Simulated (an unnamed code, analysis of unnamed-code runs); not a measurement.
## Hyperfine coupling of the H centre (neutral interstitial F) in BaF2 (PBE0)

Subject: H centre (neutral interstitial F) in BaF2. Wanted: its hyperfine coupling, in one set-up (PBE0, 24-site cell, PBE lattice, 420 eV, k: the zone centre alone, relaxed with the hybrid). The model is a cell of 24 host atoms with 1 F put in. The isotropic coupling follows from the spin density at the nucleus, the nuclear g-factor and the total spin. Exact exchange opens the gap, stiffens bonds and lessens the self-interaction error, at many times the cost.

**The experiment.** 19F on the interstitial side, contact part, printed as 265 G: 742.7 MHz, by EPR (spin resonance) (quoted in “Geometry and charge distribution of H centres in the fluorite structure”, 1981, S Parker, K S Song, C R A Catlow and A M Stoneham, quoting earlier work (1974)). 19F on the lattice side, contact part, printed as 246 G: 689.4 MHz, by EPR (spin resonance) (quoted in “Geometry and charge distribution of H centres in the fluorite structure”, 1981, S Parker, K S Song, C R A Catlow and A M Stoneham, quoting earlier work (1974)). The calculation is set beside it at the end.

Program: the unnamed code. Level of theory: plane-wave PAW DFT, PBE0; relaxation of all atoms of a defect supercell. Results are calculated unless marked as measured.

### Step 1. The starting structure

The cell holds 25 atoms: 8 Ba and 17 F. Its edges and angles: a = 8.833 Å, b = 8.833 Å, c = 8.833 Å, α = 60.0°, β = 60.0°, γ = 60.0°. It derives from BaF2 (space group Fm-3m). Nearest the centre at fractional (0.338, 0.338, 0.338): F25 at 0.81 Å, F3 at 1.16 Å, Ba10 at 2.55 Å, Ba16 at 2.55 Å, Ba19 at 2.55 Å, F5 at 2.74 Å, F14 at 2.74 Å, F8 at 2.74 Å.

The host's primitive cell comes from a first run (plane-wave PAW DFT, PBE; relaxation of the host's cell and atoms): vectors of 4.417, 4.417 and 4.417 Å. That is 20.31 Å³ an atom, 2.2 % over the diffraction cell's volume. The supercell is built on it.

### Step 2. Relaxation, charge 0

Every later number rests on the structure around the defect, so the atoms are relaxed at the host's lattice first.

relax/input.yaml reads:

```yaml
relax:
  f_tol: 0.02
  max_steps: 80
  escape_saddle: false
crystal:
  lattice:
    - [0.0, 6.24599127, 6.24599127]
    - [6.24599127, 0.0, 6.24599127]
    - [6.24599127, 6.24599127, 0.0]
  atoms:
    - { symbol: Ba, position: [0.0, 0.0, 0.0] }
    - { symbol: F, position: [0.125, 0.125, 0.125] }
    - { symbol: F, position: [0.391178377, 0.391178377, 0.391178377] }
    - { symbol: Ba, position: [0.0, 0.0, 0.5] }
    - { symbol: F, position: [0.125, 0.125, 0.625] }
    - { symbol: F, position: [0.375, 0.375, 0.875] }
    - { symbol: Ba, position: [0.0, 0.5, 0.0] }
    - { symbol: F, position: [0.125, 0.625, 0.125] }
    - { symbol: F, position: [0.375, 0.875, 0.375] }
    - { symbol: Ba, position: [0.0, 0.5, 0.5] }
    - { symbol: F, position: [0.125, 0.625, 0.625] }
    - { symbol: F, position: [0.375, 0.875, 0.875] }
    - { symbol: Ba, position: [0.5, 0.0, 0.0] }
    - { symbol: F, position: [0.625, 0.125, 0.125] }
    - { symbol: F, position: [0.875, 0.375, 0.375] }
    - { symbol: Ba, position: [0.5, 0.0, 0.5] }
    - { symbol: F, position: [0.625, 0.125, 0.625] }
    - { symbol: F, position: [0.875, 0.375, 0.875] }
    - { symbol: Ba, position: [0.5, 0.5, 0.0] }
    - { symbol: F, position: [0.625, 0.625, 0.125] }
    - { symbol: F, position: [0.875, 0.875, 0.375] }
    - { symbol: Ba, position: [0.5, 0.5, 0.5] }
    - { symbol: F, position: [0.625, 0.625, 0.625] }
    - { symbol: F, position: [0.875, 0.875, 0.875] }
    - { symbol: F, position: [0.300504, 0.300504, 0.300504] }
basis:
  ecutwfc: 420
  xc_grid: 2
hamiltonian:
  xc: pbe0
kpoints:
  mp_grid: { grid: [1, 1, 1] }
magnetization:
  spin_polarized: true
  initial_magnetization: 1
  spin_locking: { lock_magnetization: hard }
scf:
  occupations: { method: fermi_dirac, width: 0.01 }
  max_iter: 120
output:
  forces: true
checkpoint:
  write: "../relax.run"
  compress: false
  write_wavefunctions: true
  write_every: 100000
```

On the command line:

```sh
$ dft run input.yaml --threads 2 --pin off --max-ram 3768MiB --backend cpu --events-out ev --progress --plain --runs-dir out
```

Numbers of over 12 decimals in the logs are rounded to 6 here.

What it wrote:

```text
[... repeated set-up lines and file paths are left out, and long positions are rounded to six places ...]
Engine: dft, x86_64-unknown-linux-gnu
Pseudopotentials: kind: paw
Pseudopotential: Ba, paw, valence charge 10, recommended cutoff 420 eV (normal), Ba.paw
Pseudopotential: F, paw, valence charge 7, recommended cutoff 420 eV (normal), F.paw
Functional definition: PBE0
  parameter a = 0.25
  parameter kappa = 0.804
  parameter beta = 0.066725
  exchange = (1 - a)*pbe_x(kappa = kappa, mu = beta*pi^2/3) + a*exact_x
  correlation = pbe_c(beta = beta)
Crystal: 25 atoms, lattice volume = 487.342 Å³
Basis set: ecut = 420 eV, 9505 PW (Γ), exchange–correlation on 120×120×120 points (8 copies of the dense FFT grid, shifted against one another)
Bands: 125, of which v1, the nominal top of the filled ones, is band 100 counted from 1 (99 counted from 0)
Symmetry: 6 space group operations
Space group: R3m (ITA 160), of the structure as read, at distance tolerance 7.9e-5 Å
Magnetic group: BNS 160.65 (UNI 1295), of the structure as read, at distance tolerance 7.9e-5 Å
k-points: 1
Non-local potential: Ba, projectors of the file, l = 0: 3, l = 1: 2, l = 2: 2, l = 3: 2
Non-local potential: F, projectors of the file, l = 0: 2, l = 1: 2, l = 2: 1
PAW form: soft (Blöchl's): semilocal exchange-correlation on the pseudo side does not see the compensation charge
PAW frozen core: Ba, regenerated for the run's functional, and the local potential with it (the file was generated under x = pbe(κ = 0.804, μ = 0.219515), c = pbe(β = 0.066725))
PAW frozen core: F, regenerated for the run's functional, and the local potential with it (the file was generated under x = pbe(κ = 0.804, μ = 0.219515), c = pbe(β = 0.066725))
PAW one-centre angular grid: Ba, 194 points (default); XC on 64 Gauss nodes
PAW one-centre angular grid: F, 110 points (default); XC on 64 Gauss nodes
Initial density: superposition of atomic densities (chi_scale 0.1, normalization cell, long waves kept (reshape's long-wave potential 0.13 eV rms))
Starting moments: Σ|m| = 1 μB on 25 of 25 sites
Initial wavefunctions: pseudopotential atomic-orbital guess
Functional: x = pbe(κ = 0.804, μ = 0.219515), c = pbe(β = 0.066725), warm-up for x = 0.75 pbe(κ = 0.804, μ = 0.219515) + 0.25 exact, c = pbe(β = 0.066725)
iter 1 solved again at ethr=4.43e-2 eV; its pass at ethr=1.00e-1 eV (dr2=8.82e1 eV) is discarded
SCF iter   1: F=—  HF=-61407.958757 eV  |F-HF|=—  |Δ(HF+E_count)|=         —  Δρ=7.48e-2 (↑6.67e-2 ↓7.48e-2)  dr2=8.97e1  dr2_m=8.51e-1  M=1.000 μB ∫|m|=1.084 μB  β_m=0.30  ethr=4.43e-2  ⟨swp⟩=5.5  Hψ=1484  notcnv=0
preconditioner: auto → none  [insulator: Δε(μ)=1.019 eV  Ē_g=10.693 eV  σ=0.010 eV  W_gap=1.00  n_scr=112 (ndim 8)  ℏωp=20.7 eV  f_vac=0.000  D(μ)=0.00/eV (n_scr^D=0)]
iter 2 solved again at ethr=4.43e-3 eV; its pass at ethr=4.43e-2 eV (dr2=8.81e0 eV) is discarded
SCF iter   2: F=—  HF=-61384.799306 eV  |F-HF|=—  |Δ(HF+E_count)|=    2.32e1  Δρ=2.20e-2 (↑1.94e-2 ↓2.20e-2)  dr2=8.54e0  dr2_m=2.82e-1  M=1.000 μB ∫|m|=1.053 μB  β_m=0.30  ethr=4.43e-3  ⟨swp⟩=8.5  Hψ=1282  notcnv=0  defer=2
SCF iter   3: F=—  HF=-61383.971656 eV  |F-HF|=—  |Δ(HF+E_count)|=   8.28e-1  Δρ=2.31e-2 (↑9.82e-3 ↓2.31e-2)  dr2=3.93e0  dr2_m=6.24e-1  M=1.000 μB ∫|m|=1.089 μB  β_m=0.33  ethr=4.29e-3  ⟨swp⟩=4.5  Hψ=594  notcnv=0  defer=2
SCF iter   4: F=—  HF=-61383.480298 eV  |F-HF|=—  |Δ(HF+E_count)|=   4.91e-1  Δρ=1.07e-2 (↑7.69e-3 ↓1.07e-2)  dr2=9.05e-1  dr2_m=1.85e-1  M=1.000 μB ∫|m|=1.074 μB  β_m=0.38  ethr=1.97e-3  ⟨swp⟩=6.5  Hψ=600  notcnv=0
SCF iter   5: F=—  HF=-61383.766542 eV  |F-HF|=—  |Δ(HF+E_count)|=   2.86e-1  Δρ=8.59e-3 (↑5.64e-3 ↓8.59e-3)  dr2=7.96e-1  dr2_m=3.36e-2  M=1.000 μB ∫|m|=1.072 μB  β_m=0.32  ethr=4.55e-4  ⟨swp⟩=7.0  Hψ=768  notcnv=0  defer=2
SCF iter   6: F=—  HF=-61383.685630 eV  |F-HF|=—  |Δ(HF+E_count)|=   8.09e-2  Δρ=2.73e-3 (↑2.56e-3 ↓2.73e-3)  dr2=4.11e-2  dr2_m=1.67e-2  M=1.000 μB ∫|m|=1.077 μB  β_m=0.48  ethr=4.00e-4  ⟨swp⟩=3.0  Hψ=547  notcnv=0
SCF iter   7: F=—  HF=-61383.721776 eV  |F-HF|=—  |Δ(HF+E_count)|=   3.61e-2  Δρ=2.09e-3 (↑1.21e-3 ↓2.09e-3)  dr2=3.65e-2  dr2_m=4.21e-3  M=1.000 μB ∫|m|=1.083 μB  β_m=0.41  ethr=2.07e-5  ⟨swp⟩=8.0  Hψ=892  notcnv=0  defer=2
SCF iter   8: F=—  HF=-61383.716395 eV  |F-HF|=—  |Δ(HF+E_count)|=   5.38e-3  Δρ=1.37e-3 (↑3.85e-4 ↓1.37e-3)  dr2=1.10e-2  dr2_m=2.29e-3  M=1.000 μB ∫|m|=1.084 μB  β_m=0.44  ethr=1.83e-5  ⟨swp⟩=5.0  Hψ=562  notcnv=0  defer=2
SCF iter   9: F=—  HF=-61383.714894 eV  |F-HF|=—  |Δ(HF+E_count)|=   1.50e-3  Δρ=5.11e-4 (↑1.64e-4 ↓5.11e-4)  dr2=8.60e-4  dr2_m=4.49e-4  M=1.000 μB ∫|m|=1.084 μB  β_m=0.69  ethr=5.51e-6  ⟨swp⟩=6.0  Hψ=653  notcnv=0  defer=2
SCF iter  10: F=—  HF=-61383.714473 eV  |F-HF|=—  |Δ(HF+E_count)|=   4.21e-4  Δρ=1.87e-4 (↑1.08e-4 ↓1.87e-4)  dr2=2.40e-4  dr2_m=4.23e-5  M=1.000 μB ∫|m|=1.085 μB  β_m=0.66  ethr=4.32e-7  ⟨swp⟩=5.0  Hψ=652  notcnv=0  defer=2
SCF iter  11: F=—  HF=-61383.714472 eV  |F-HF|=—  |Δ(HF+E_count)|=   1.78e-6  Δρ=1.19e-4 (↑1.03e-4 ↓1.19e-4)  dr2=1.55e-4  dr2_m=3.27e-6  M=1.000 μB ∫|m|=1.085 μB  β_m=0.51  ethr=1.20e-7  ⟨swp⟩=5.0  Hψ=664  notcnv=0  defer=2
SCF iter  12: F=—  HF=-61383.714437 eV  |F-HF|=—  |Δ(HF+E_count)|=   3.50e-5  Δρ=7.32e-5 (↑1.59e-5 ↓7.32e-5)  dr2=2.25e-5  dr2_m=6.59e-6  M=1.000 μB ∫|m|=1.085 μB  β_m=0.44  ethr=7.77e-8  ⟨swp⟩=5.0  Hψ=565  notcnv=0  defer=2
SCF iter  13: F=—  HF=-61383.714435 eV  |F-HF|=—  |Δ(HF+E_count)|=   1.71e-6  Δρ=9.79e-6 (↑7.45e-6 ↓9.79e-6)  dr2=5.07e-7  dr2_m=1.49e-7  M=1.000 μB ∫|m|=1.085 μB  β_m=0.57  ethr=1.13e-8  ⟨swp⟩=4.5  Hψ=501  notcnv=0  defer=2
SCF iter  14: F=—  HF=-61383.714436 eV  |F-HF|=—  |Δ(HF+E_count)|=   6.49e-7  Δρ=7.11e-6 (↑5.70e-6 ↓7.11e-6)  dr2=5.19e-7  dr2_m=3.56e-8  M=1.000 μB ∫|m|=1.085 μB  β_m=0.49  ethr=2.55e-10  ⟨swp⟩=6.0  Hψ=916  notcnv=0  defer=2
SCF iter  15: F=-61383.714435 eV  HF=-61383.714435 eV  |F-HF|=2.06e-8  |Δ(HF+E_count)|=   1.13e-7  Δρ=3.04e-6 (↑1.92e-6 ↓3.04e-6)  dr2=3.64e-8  dr2_m=1.62e-8  M=1.000 μB ∫|m|=1.085 μB  ethr=2.55e-10  ⟨swp⟩=5.0  Hψ=557  notcnv=0  defer=2
SCF 1 converged in 15 iterations: F = -61383.714435 eV  dr2 = 3.64e-8
  greatest PAW one-centre occupation: 0.955 electrons in one spin orbital (limit 2), on the Ba atom at site 21 (counted from 0), in its partial waves of l = 0
Initial density: handed on by an earlier stage of this run
Starting moments: Σ|m| = 1 μB on 25 of 25 sites; this step starts from the density that it was given
Initial wavefunctions: those handed on with the density
Functional: x = 0.75 pbe(κ = 0.804, μ = 0.219515) + 0.25 exact, c = pbe(β = 0.066725)
[...]
SCF iter   5: F=—  HF=-61413.685050 eV  |F-HF|=—  |Δ(HF+E_count)|=   3.05e-7  Δρ=5.16e-6 (↑5.16e-6 ↓3.30e-6)  dr2=1.83e-7  dr2_m=1.90e-8  M=1.000 μB ∫|m|=1.122 μB  β_m=0.61  ethr=1.16e-9  ⟨swp⟩=4.5  Hψ=489  notcnv=0  defer=1
SCF iter   6: F=—  HF=-61413.685051 eV  |F-HF|=—  |Δ(HF+E_count)|=   4.84e-8  Δρ=4.42e-6 (↑1.89e-6 ↓4.42e-6)  dr2=9.43e-8  dr2_m=2.15e-8  M=1.000 μB ∫|m|=1.122 μB  β_m=0.80  ethr=8.75e-11  ⟨swp⟩=4.5  Hψ=688  notcnv=0
SCF iter   7: F=—  HF=-61413.685051 eV  |F-HF|=—  |Δ(HF+E_count)|=   2.02e-9  Δρ=1.55e-6 (↑1.30e-6 ↓1.55e-6)  dr2=1.97e-8  dr2_m=2.24e-9  M=1.000 μB ∫|m|=1.122 μB  β_m=0.67  ethr=3.87e-11  ⟨swp⟩=4.0  Hψ=535  notcnv=0
SCF iter   8: F=-61413.685051 eV  HF=-61413.685051 eV  |F-HF|=1.27e-9  |Δ(HF+E_count)|=   2.63e-9  Δρ=3.72e-7 (↑3.70e-7 ↓3.72e-7)  dr2=1.89e-9  dr2_m=2.20e-10  M=1.000 μB ∫|m|=1.122 μB  ethr=8.41e-12  ⟨swp⟩=4.0  Hψ=562  notcnv=0
SCF 20 converged in 8 iterations: F = -61413.685051 eV  dr2 = 1.89e-9
  Residual-converged pass: ⟨swp⟩=3.0  Hψ=648  notcnv=0  max |occ|·‖R‖ = 7.2e-7 eV (tolerance 8.7e-7 eV)  dr2=1.93e-9  dr2_m=2.20e-10  dr2_onsite=7.90e-11  max |Δocc| = 0.0e0
hybrid outer 2: dexx = +2.642e-5 eV, tail = 2.49e-7 eV, Δε = 5.33e-3 eV (about 1.02e-4 eV left of the loop's levels), ΔF = 2.05e-1 eV/Å (tail 1.97e-2)
SCF iter   1: F=—  HF=-61413.685053 eV  |F-HF|=—  |Δ(HF+E_count)|=         —  Δρ=1.95e-6 (↑1.83e-6 ↓1.95e-6)  dr2=2.75e-8  dr2_m=1.78e-9  M=1.000 μB ∫|m|=1.122 μB  β_m=0.30  ethr=6.25e-10  ⟨swp⟩=12.0  Hψ=804  notcnv=0
SCF iter   2: F=—  HF=-61413.685053 eV  |F-HF|=—  |Δ(HF+E_count)|=   3.17e-9  Δρ=1.37e-6 (↑1.31e-6 ↓1.37e-6)  dr2=1.16e-8  dr2_m=1.11e-9  M=1.000 μB ∫|m|=1.122 μB  β_m=0.52  ethr=1.32e-11  ⟨swp⟩=3.0  Hψ=456  notcnv=0
SCF iter   3: F=-61413.685053 eV  HF=-61413.685053 eV  |F-HF|=1.03e-9  |Δ(HF+E_count)|=   4.13e-9  Δρ=3.20e-7 (↑1.84e-7 ↓3.20e-7)  dr2=1.43e-9  dr2_m=4.22e-11  M=1.000 μB ∫|m|=1.122 μB  ethr=5.83e-12  ⟨swp⟩=4.0  Hψ=506  notcnv=0
SCF 21 converged in 3 iterations: F = -61413.685053 eV  dr2 = 1.43e-9
  Residual-converged pass: ⟨swp⟩=3.0  Hψ=641  notcnv=0  max |occ|·‖R‖ = 5.2e-7 eV (tolerance 8.7e-7 eV)  dr2=1.50e-9  dr2_m=4.20e-11  dr2_onsite=3.27e-11  max |Δocc| = 0.0e0
hybrid outer 3: dexx = +5.574e-9 eV, tail = 3.06e-9 eV, Δε = 6.49e-5 eV (about 9.38e-6 eV left of the loop's levels), ΔF = 5.69e-3 eV/Å (tail 2.20e-3)
this state was not tested for a lower state beside it, because the functional holds exact exchange (a hybrid, or Hartree-Fock), whose exchange loop this test does not read (fock_operator); [...]
relax step   7: F+E_penalty+E_count = -61413.68505295 eV  Δ(F+E_penalty+E_count) = -9.798e-3 eV  max|allowed force component| = 1.739e-2 eV/Å  Δτ_max = 0.0545 Å  (18 SCF iters, accepted)
hybrid SCF converged: 3 outer / 18 inner (+0 warm-up), last move |dexx| = 5.57e-9 eV, tail = 3.06e-9 eV
Magnetization: 1.0000 μB (100.0000 up, 99.0000 down)
Absolute magnetization: 1.1248 μB (∫|ρ↑−ρ↓|, with the PAW one-centre terms)
Spin contamination: 0.0061 ħ² per cell (⟨S²⟩ above its minimum at these occupations)
Per-site moments (μB) at R_I (Å): [(-1.7185096968811326e-5, 1.066302), (0.00161336, 1.104355), (0.370763, 0.801512), [... 22 left out ...]
Free energy (F): -61413.685053 eV
Harris-Foulkes:  -61413.685053 eV  (|F-HF|=1.03e-9)
Internal energy: -61413.685053 eV  (E = F + TS)
E sigma→0 (E₀):  -61413.685053 eV
Fermi energy:    3.194397 (↑ 5.923031, ↓ 3.193874) eV
--- Per-component energies (eV) ---
  E_band       = -1316.948377
  E_kinetic    = 4901.726547
  E_local      = -13097.462325  (includes V_loc(G=0)·N_el)
  E_nonlocal   = 1677.500826
  E_hartree    = 4974.291574
  E_xc         = -2098.668518
  E_vxc        = -2199.230316  (∫ρ·V_xc dr)
  E_exx        = -688.680983  (= α·E_x^exact, valence–valence)
  E_paw        = -45178.482486  (= ΣΔE_a)
  E_vpaw       = -1170.739716  (= ΣTr[D̂ρ^β])
  E_aug_tail   = 0.034892  (compensation charges beyond the density's cutoff)
  E_ewald      = -11902.237056
  E_core_change = -1.707524  (= ΣΔE_core)
  E_smearing   = -0.000000  (= −TS)
  E_closure    = -0.000000  (closes the sum)
  Σ components = -61413.685053   (vs F -61413.685053, Δ=0.00e0)
--- Forces (eV/Å), atoms counted from 1 ---
  atom   1  Ba    -0.00009406    -0.00009406    -0.00009406
  atom   2  F      0.00321002     0.00321002     0.00321002
  atom   3  F     -0.01739846    -0.01739846    -0.01739846
  atom   4  Ba     0.00056294     0.00056294    -0.00386036
  atom   5  F      0.00065260     0.00065260     0.00469090
  atom   6  F     -0.00116503    -0.00116503     0.00120666
  atom   7  Ba     0.00056294    -0.00386036     0.00056294
  atom   8  F      0.00065260     0.00469090     0.00065260
  atom   9  F     -0.00116503     0.00120666    -0.00116503
  atom  10  Ba    -0.00176671    -0.00272749    -0.00272749
  atom  11  F      0.00071558     0.00032445     0.00032445
  atom  12  F      0.00333154    -0.00416945    -0.00416945
  atom  13  Ba    -0.00386036     0.00056294     0.00056294
  atom  14  F      0.00469090     0.00065260     0.00065260
  atom  15  F      0.00120666    -0.00116503    -0.00116503
  atom  16  Ba    -0.00272749    -0.00176671    -0.00272749
  atom  17  F      0.00032445     0.00071558     0.00032445
  atom  18  F     -0.00416945     0.00333154    -0.00416945
  atom  19  Ba    -0.00272749    -0.00272749    -0.00176671
  atom  20  F      0.00032445     0.00032445     0.00071558
  atom  21  F     -0.00416945    -0.00416945     0.00333154
  atom  22  Ba     0.01226166     0.01226166     0.01226166
  atom  23  F      0.00676725     0.00676725     0.00676725
  atom  24  F      0.00330120     0.00330120     0.00330120
  atom  25  F      0.00054997     0.00054997     0.00054997
  max |Σ_I F_I| component: 1.29e-4 eV/Å
--- Band table (eV) ---
  k-point 0 ↑: bands = ["-23.1471", "-22.7298", "-22.6342", "-22.6342", [... 105 left out ...] "13.0857", "13.1222", "13.1299", "13.1299"]
  k-point 0 ↓: bands = ["-22.9352", "-22.6608", "-22.6355", "-22.6355", [... 105 left out ...] "13.0897", "13.1234", "13.1302", "13.1302"]
  guard bands above this table: 12 of the run's 125 bands. The solve was not asked for them (output.publish_guard_bands: true or output.eigenvalues: true publishes all)
--- Relaxed structure (7 steps of the walk, 5 accepted, 0 SCFs on fresh bases) ---
  F+E_penalty+E_count = -61413.68505295 eV   max|allowed force component| = 1.739e-2 eV/Å
  atoms:
    - { symbol: Ba, position: [0.003464, 0.003464, 0.003464] }
    - { symbol: F, position: [0.127199, 0.127199, 0.127199] }
    - { symbol: F, position: [0.374930, 0.374930, 0.374930] }
    - { symbol: Ba, position: [0.002205, 0.002205, 0.503093] }
    - { symbol: F, position: [0.118942, 0.118942, 0.645148] }
    - { symbol: F, position: [0.378228, 0.378228, 0.871449] }
    - { symbol: Ba, position: [0.002205, 0.503093, 0.002205] }
    - { symbol: F, position: [0.118942, 0.645148, 0.118942] }
    - { symbol: F, position: [0.378228, 0.871449, 0.378228] }
    - { symbol: Ba, position: [-0.006568, 0.502894, 0.502894] }
    - { symbol: F, position: [0.131739, 0.621808, 0.621808] }
    - { symbol: F, position: [0.386563, 0.873203, 0.873203] }
    - { symbol: Ba, position: [0.503093, 0.002205, 0.002205] }
    - { symbol: F, position: [0.645148, 0.118942, 0.118942] }
    - { symbol: F, position: [0.871449, 0.378228, 0.378228] }
    - { symbol: Ba, position: [0.502894, -0.006568, 0.502894] }
    - { symbol: F, position: [0.621808, 0.131739, 0.621808] }
    - { symbol: F, position: [0.873203, 0.386563, 0.873203] }
    - { symbol: Ba, position: [0.502894, 0.502894, -0.006568] }
    - { symbol: F, position: [0.621808, 0.621808, 0.131739] }
    - { symbol: F, position: [0.873203, 0.873203, 0.386563] }
    - { symbol: Ba, position: [0.502522, 0.502522, 0.502522] }
    - { symbol: F, position: [0.624224, 0.624224, 0.624224] }
    - { symbol: F, position: [0.873234, 0.873234, 0.873234] }
    - { symbol: F, position: [0.285126, 0.285126, 0.285126] }
```

The job ended after 11 min (2 threads of Intel Xeon Platinum 8259CL at 2.50GHz (Skylake/Cascade Lake), shared host; peak memory 1.2 GiB; 20 min of CPU time).

[end of part 1 of 2]

[Logs are printed without paths, hosts, clocks, repeated set-up lines and the standing remarks that a program may print on its own settings, such as how far it seeks lower states.]

[Hosts, paths, dates, database ids (printed as entryN), source tags and the programs' standing remarks are cut or masked in the printed files.]

[For some hosts the program warned that the k-mesh of the response run may be too coarse for force constants and the static dielectric constant; such warnings are not shown here.]
